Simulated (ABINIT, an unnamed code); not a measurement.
# LiBr (Fm-3m): Bethe-Salpeter spectra with ABINIT, part 3 of 3

Aim: the absorption spectrum of LiBr (Fm-3m) with electron-hole interaction, and what each part of the kernel does.

ABINIT 10.8.3 and the unnamed code; PBE and many-body steps on it, plane waves. Known limits of the many-body steps: not at the basis limit; no spin-orbit coupling; bindings not settled in the k mesh.

So far. Step 9 (Dielectric constant by perturbation theory): The field response gives a mean ε∞ of 3.42, which the model screening below takes as its input. Step 11 (Empty states on the mesh, 6×6×6 mesh, 19 bands): On this mesh the gap is 5.025 eV.

### 13. Empty states on the mesh, 8×8×8 mesh, 19 bands

This step: DFT, PBE, plane waves, norm-conserving pseudopotentials.

Input file run.abi:

```
acell 3*1.0 Angstrom
rprim 
  0.000000000000 2.750650000000 2.750650000000
  2.750650000000 0.000000000000 2.750650000000
  2.750650000000 2.750650000000 0.000000000000
ntypat 2
znucl 3 35
natom 2
typat 1 2
xred 
  0.000000000000 0.000000000000 0.000000000000
  0.500000000000 0.500000000000 0.500000000000
pp_dirpath "pseudos"
pseudos "Li.upf, Br.upf"
ecut 33
ngkpt 8 8 8
nshiftk 1
shiftk 0.11 0.21 0.31
kptopt 3
chksymbreak 0
iscf -2
irdden 1
istwfk *1
nband 19
nbdbuf 4
tolwfr 1e-09
nstep 60
prtvol 0
indata_prefix "in"
outdata_prefix "out"
tmpdata_prefix "tmp"
```

On the command line:

```
OMP_NUM_THREADS=1 mpirun -n 8 abinit run.abi > log
```

Numbers of over 12 decimals in the logs are rounded to 6 here.

Log:

```text
.Version 10.8.3 of ABINIT. v10.8.2 released Aug 2026.

 Symmetries : space group Fm -3 m (#225); Bravais cF (face-center cubic)
[... echo of the input left out ...]
== DATASET  1 ==================================================================
-   mpi_nproc: 8, omp_nthreads: 1 (-1 if OMP is not activated)

--- !DatasetInfo
iteration_state: {dtset: 1, }
dimensions: {natom: 2, nkpt: 512, mband: 19, nsppol: 1, nspinor: 1, nspden: 1, mpw: 2618, }
cutoff_energies: {ecut:  33.0, pawecutdg:  -1.0, }
[...]
-1.60726   -0.47066    0.02132    0.02242    0.02274    0.20602    0.40629    0.40929
   0.40976    0.46021    0.47195    0.47491    0.51260    0.52343    0.53943    0.84064
   1.08336    1.08527    1.10162
 prteigrs : prtvol=0 or 1, do not print more k-points.

== END DATASET(S) ==============================================================
================================================================================

 -outvars: echo values of variables after computation  --------
            nband          19
             nkpt         512
          spgroup         225
 [... the other variables as echoed above ...]

 Calculation completed.
```

This step gave:

| Item | Value |
| --- | --- |
| gap | 4.986 eV |
| k of the valence top | -0.1112, -0.0987, -0.2112 |
| k of the conduction bottom | 0.0138, 0.0263, 0.0388 |
| least direct gap | 4.987 eV |
| k points computed | 512 |
| lowest point of the top converged band, above the valence top | 14.06 eV |

On this mesh the gap is 4.986 eV.

### 14. Denser, shifted k mesh (8×8×8)

This step: Bethe-Salpeter equation on PBE with a scissors shift, plane waves, norm-conserving pseudopotentials.

run.abi, as its differences from that of step 13:

```diff
@@ -20,10 +20,23 @@
 chksymbreak 0
-iscf -2
+istwfk *1
+occopt 1
+irdwfk 1
+optdriver 99
+bs_calctype 1
+mbpt_sciss 2.168 eV
+bs_loband 3
+nband 9
+bs_exchange_term 1
+bs_coulomb_term 21
+bs_coupling 0
+bs_algorithm 2
+bs_freq_mesh 0 13 0.1 eV
+zcut 0.15 eV
+ecuteps 3
+ecutwfn 16.5
+inclvkb 2
+mdf_epsinf 3.42
 irdden 1
-istwfk *1
-nband 19
-nbdbuf 4
-tolwfr 1e-09
-nstep 60
-prtvol 0
+bs_haydock_niter 300
+bs_haydock_tol -0.02 0
 indata_prefix "in"
```

Log:

```text
.Version 10.8.3 of ABINIT. v10.8.2 released Aug 2026.

 Symmetries : space group Fm -3 m (#225); Bravais cF (face-center cubic)
[... echo of the input left out ...]
== DATASET  1 ==================================================================
-   mpi_nproc: 8, omp_nthreads: 1 (-1 if OMP is not activated)

--- !DatasetInfo
iteration_state: {dtset: 1, }
dimensions: {natom: 2, nkpt: 512, mband: 9, nsppol: 1, nspinor: 1, nspden: 1, mpw: 922, }
cutoff_energies: {ecut:  16.5, pawecutdg:  -1.0, }
[...]
0.1000   3.4477   0.0012   2.9295   0.0006   3.2424   0.0009
   0.2000   3.4489   0.0024   2.9301   0.0011   3.2433   0.0018
[...]
0.8000   3.4729   0.0097   2.9413   0.0045   3.2619   0.0075
   0.9000   3.4797   0.0110   2.9445   0.0051   3.2673   0.0085

== END DATASET(S) ==============================================================
================================================================================

 -outvars: echo values of variables after computation  --------
           etotal      0.0000000000E+00
            nband           9
             nkpt         512
          spgroup         225
 [... the other variables as echoed above ...]

 Calculation completed.
```

This step gave:

| Property | Result |
| --- | --- |
| direct gap of the transition levels | 7.155 eV |
| transitions in the window | 6144 |
| Coulomb term of one mesh cell | 0.4309 eV |

The ε₂ has structure finer than the step of the table below, so its rows give means over 0.25 eV, whole bins alone (the curve runs from 0 to 13 eV). Peaks (eV: height): BSE 7.500: 9.07, 8.800: 6.54, 10.000: 7.74; no electron-hole interaction 8.900: 5.36, 9.700: 7.97, 10.700: 7.20; Kohn-Sham, no shift 6.700: 5.37, 7.500: 7.97, 8.600: 7.15.

Mean over the three Cartesian directions of q; broadening 0.15 eV; transition window only. Limits: finite bands, cutoff and mesh; no spin-orbit coupling; exciton not shown settled in the k mesh. ε₂ against photon energy; means over each step:

```
photon energy (eV)      BSE  no electron-hole interaction  Kohn-Sham, no shift
              0.25  0.00230                       0.00140              0.00300
              0.50  0.00463                       0.00280              0.00601
              0.75  0.00704                       0.00421              0.00910
              1.00  0.00950                        0.0057               0.0123
              1.25   0.0121                       0.00720               0.0157
              1.50   0.0149                       0.00878               0.0194
              1.75   0.0178                        0.0104               0.0234
              2.00   0.0210                        0.0122               0.0278
              2.25   0.0245                        0.0140               0.0327
              2.50   0.0284                        0.0160               0.0383
              2.75   0.0328                        0.0181               0.0447
              3.00   0.0378                        0.0205               0.0523
              3.25   0.0435                        0.0230               0.0613
              3.50   0.0502                        0.0259               0.0725
              3.75   0.0581                        0.0290               0.0866
              4.00   0.0677                        0.0326                0.105
              4.25   0.0795                        0.0366                0.132
              4.50   0.0943                        0.0413                0.175
              4.75    0.114                        0.0467                0.271
              5.00    0.139                        0.0531                0.468
              5.25    0.176                        0.0607                0.693
              5.50    0.230                        0.0701                 1.17
              5.75    0.318                        0.0818                 1.81
              6.00    0.485                        0.0969                 3.06
              6.25    0.898                         0.117                 3.64
              6.50     2.47                         0.148                 4.53
              6.75     4.67                         0.200                 5.13
              7.00     6.76                         0.335                 4.57
              7.25     7.66                         0.525                 5.85
              7.50     8.12                         0.836                 7.54
              7.75     4.86                          1.35                 6.74
              8.00     4.32                          2.17                 5.54
              8.25     4.07                          3.35                 5.19
              8.50     3.85                          3.86                 6.87
              8.75     5.64                          4.88                 7.11
              9.00     4.66                          4.94                 7.05
              9.25     2.94                          4.72                 6.96
              9.50     3.07                          6.58                 6.24
              9.75     4.42                          7.47                 4.89
             10.00     6.87                          6.40                 4.19
             10.25     5.46                          5.13                 4.70
             10.50     5.31                          5.74                 4.26
             10.75     4.59                          7.08                 3.39
             11.00     4.29                          7.09                 2.74
             11.25     3.79                          7.03                 2.22
             11.50     3.34                          6.83                 1.82
             11.75     3.40                          5.84                 1.44
             12.00     3.67                          4.50                 1.23
             12.25     2.98                          4.32                0.884
             12.50     2.41                          4.72                0.634
             12.75     1.97                          3.95                0.458
```

### 15. Negative scissors

Input file run.abi:

```
acell 3*1.0 Angstrom
rprim 
  0.000000000000 2.750650000000 2.750650000000
  2.750650000000 0.000000000000 2.750650000000
  2.750650000000 2.750650000000 0.000000000000
ntypat 2
znucl 3 35
natom 2
typat 1 2
xred 
  0.000000000000 0.000000000000 0.000000000000
  0.500000000000 0.500000000000 0.500000000000
pp_dirpath "pseudos"
pseudos "Li.upf, Br.upf"
ecut 33
ngkpt 6 6 6
nshiftk 1
shiftk 0 0 0
kptopt 1
chksymbreak 0
istwfk *1
occopt 1
irdwfk 1
optdriver 99
bs_calctype 1
mbpt_sciss -3.0 eV
bs_loband 4
nband 7
bs_exchange_term 1
bs_coulomb_term 11
bs_coupling 0
bs_algorithm 1
bs_freq_mesh 0 5 0.05 eV
zcut 0.15 eV
ecuteps 4
ecutwfn 16.5
inclvkb 2
irdscr 1
indata_prefix "in"
outdata_prefix "out"
tmpdata_prefix "tmp"
```

Log:

```text
.Version 10.8.3 of ABINIT. v10.8.2 released Aug 2026.

 Symmetries : space group Fm -3 m (#225); Bravais cF (face-center cubic)
[... echo of the input left out ...]
== DATASET  1 ==================================================================
-   mpi_nproc: 8, omp_nthreads: 1 (-1 if OMP is not activated)

--- !DatasetInfo
iteration_state: {dtset: 1, }
dimensions: {natom: 2, nkpt: 16, mband: 7, nsppol: 1, nspinor: 1, nspden: 1, mpw: 934, }
cutoff_energies: {ecut:  16.5, pawecutdg:  -1.0, }
electrons: {nelect:   1.00000000E+01, charge:   0.00000000E+00, occopt:   1.00000000E+00, tsmear:   1.00000000E-02, }

 Exciton: Calculation of dielectric properties by solving the Bethe-Salpeter equation
 in frequency domain and reciprocal space on a transitions basis set.
 Based on a program developed by L. Reining, V. Olevano, F. Sottile,
 S. Albrecht, and G. Onida. Incorporated in ABINIT by M. Giantomassi.

.Using double precision arithmetic ; gwpc =  8

[... cell and pseudopotentials left out ...]
--------------------------------------------------------------------------------

 ==== K-mesh for the wavefunctions ====
 Number of points in the irreducible wedge :    16
[... list of points left out ...]
 Together with 48 symmetry operations and time-reversal symmetry
 yields   216 points in the full Brillouin Zone.

 ==== Q-mesh for the screening function ====
 Number of points in the irreducible wedge :    16
[... list of points left out ...]
 Together with 48 symmetry operations and time-reversal symmetry
 yields   216 points in the full Brillouin Zone.

 vcoul_init : cutoff-mode = AUXILIARY_FUNCTION
 q-points for optical limit:   1
     1)      0.000010    0.000020    0.000030
 setmesh: FFT mesh size selected  =    20x   20x   20
[...]
Number of electrons calculated from density =    9.9947; Expected =   10.0000
 average of density, n =  0.035583
 r_s =    1.8861
 omega_plasma =   18.1960 [eV]

. Writing resonant excitonic Hamiltonian on file out_BSR; file size=   0.01 [Gb].
 Direct diagonalization of the resonant excitonic Hamiltonian, Matrix size= 864
. Using LAPACK sequential version.
 Excitonic eigenvalues in eV up to n=   32
   1.26868   1.26945   1.84243   1.90755   1.91245   2.13306   2.13333   2.13336
   2.14362   2.14362   2.16014   2.16393   2.16415   2.18211   2.18232   2.20183
   2.20183   2.20190   2.22164   2.23218   2.23263   2.24276   2.24381   2.24392
   2.26902   2.26903   2.42493   2.42520   2.45632   2.46402   2.46413   2.46468

 First excitonic eigenvalue=    1.27 [eV]
 Last  excitonic eigenvalue=    7.89 [eV]

 GW  direct gap       1.94  0.00 [eV]
 EXC direct gap       1.27  0.00 [eV]
 EXC binding energy   0.67  0.00 [eV]

 Excitonic eigenvalues up to the GW energy gap [eV]
  1 (  1.27  0.00)
  2 (  1.27  0.00)
  3 (  1.84  0.00)
  4 (  1.91  0.00)
  5 (  1.91  0.00)

 Macroscopic dielectric function:
 omega [eV] <KS_RPA_nlf>  <GW_RPA_nlf>  <BSE>
   0.0000   2.7842   0.0000   4.0353   0.0000   5.6519   0.0000
   0.0500   2.7843   0.0005   4.0358   0.0029   5.6543   0.0147
   0.1000   2.7846   0.0010   4.0372   0.0059   5.6615   0.0296
[...]
0.4000   2.7896   0.0040   4.0667   0.0241   5.8119   0.1318
   0.4500   2.7910   0.0045   4.0752   0.0273   5.8574   0.1532

 Writing KS-RPA macroscopic dielectric function without local fields to file: out_RPA_NLF_MDF
 Writing GW-RPA macroscopic dielectric function without local fields to file: out_GW_NLF_MDF
 Writing EXC Macroscopic dielectric function to file: out_EXC_MDF

== END DATASET(S) ==============================================================
================================================================================

 -outvars: echo values of variables after computation  --------
           etotal      0.0000000000E+00
            nband           7
             nkpt          16
          spgroup         225
 [... the other variables as echoed above ...]

 Calculation completed.
```

The run ended normally, though the input holds a fault or crude settings.

The fault put into this input: negative scissors.

### 16. The runs together

```
                                   run   mesh  transitions  broadening (eV)  direct gap (eV)  lowest state (eV)  binding (eV)  mesh cell's term (eV)  tallest peak (eV)  height
                              excitons  6×6×6         1944             0.15            7.106              6.412         0.694                  0.620               7.00    11.1
            triplet (no exchange term)  6×6×6         1296             0.15            7.106              6.384         0.722                  0.620                  -       -
                   beyond Tamm-Dancoff  6×6×6          864             0.15            7.106              6.440         0.666                  0.620               7.10    10.2
RPA with local fields (no direct term)  6×6×6         1944             0.15            7.106                  -             -                      -              12.30    7.00
                       model screening  6×6×6         1944             0.15            7.106                  -             -                  0.575               7.20    9.91
                shifted k mesh (6×6×6)  6×6×6         2592             0.15            7.193                  -             -                  0.575               7.10    9.71
        denser, shifted k mesh (8×8×8)  8×8×8         6144             0.15            7.155                  -             -                  0.431               7.50    9.07
```

### 17. Summary of results

| Quantity | Value |
| --- | --- |
| excitons | lowest state 6.412 eV (not settled in the k mesh) |
| triplet (no exchange term) | lowest state 6.384 eV (not settled in the k mesh) |
| beyond Tamm-Dancoff | lowest state 6.440 eV (not settled in the k mesh) |
| RPA with local fields (no direct term) | tallest peak 12.3 eV |
| model screening | tallest peak 7.2 eV |
| shifted k mesh (6×6×6) | tallest peak 7.1 eV |
| denser, shifted k mesh (8×8×8) | tallest peak 7.5 eV |

What this shows: On the 6×6×6 mesh the lowest exciton lies at 6.412 eV, 0.694 eV below the direct gap; one cell of the mesh carries a screened Coulomb term of 0.62 eV, so this binding is not shown settled. Triplet (no exchange term), against «excitons (6×6×6)»: the lowest state moves by −0.028 eV (keys changed: nband, bs_exchange_term and bs_freq_mesh). Triplets are dark. Beyond Tamm-Dancoff, against «excitons (6×6×6)»: the lowest state moves by +0.028 eV (keys changed: bs_loband, nband, bs_coupling and bs_freq_mesh). RPA with local fields (no direct term), against «excitons (6×6×6)»: the tallest peak goes from 7.00 eV to 12.30 eV (keys changed: bs_coulomb_term, bs_algorithm, bs_haydock_niter and bs_haydock_tol). Model screening, against «excitons (6×6×6)»: the tallest peak goes from 7.00 eV to 7.20 eV (keys changed: bs_coulomb_term, bs_algorithm, irdscr, mdf_epsinf, irdden, bs_haydock_niter and bs_haydock_tol). Shifted k mesh (6×6×6), against «model screening (6×6×6)»: the tallest peak goes from 7.20 eV to 7.10 eV (keys changed: shiftk, kptopt, nband and ecuteps). Denser, shifted k mesh (8×8×8), against «shifted k mesh (6×6×6)»: the tallest peak goes from 7.10 eV to 7.50 eV (keys changed: ngkpt). For «beyond Tamm-Dancoff» the program prints the energy to 0.01 eV alone, so further digits and smaller shifts mean nothing. A rigid shift treats all transitions alike. In the G0W0 table the openings from the upper filled bands to the empty bands at the same k run from +2.17 to +2.34 eV (median +2.34), where the shift is +2.17 eV, so peaks stand off by such differences. Lines within a few meV of each other can be one level split by numerical noise, or distinct levels. Screening is static and electronic alone, and only transitions inside the band window count. The many-body steps are scalar-relativistic: spin-orbit coupling is not in them.

[Paths, hosts, dates, memory and timing lines, banners, echoed tables and standing remarks are left out of the program output.]

[Logs are printed without paths, hosts, clocks, repeated set-up lines and the standing remarks that a program may print on its own settings, such as how far it seeks lower states.]

[Runs of the session that timed out or met a known fault of the program may be left out.]

[Hosts, paths, dates, database ids (printed as entryN), source tags and the programs' standing remarks are cut or masked in the printed files.]

[G0W0 gaps are taken among the corrected bands and points alone; a level outside them can change the order at an edge.]

[Where the unnamed code stands beside ABINIT at settings called matched, ABINIT's density can come from a denser mesh and the files from another edition; pairs whose starting gaps differed by over 0.03 eV were left out, so agreement reads better than it is.]
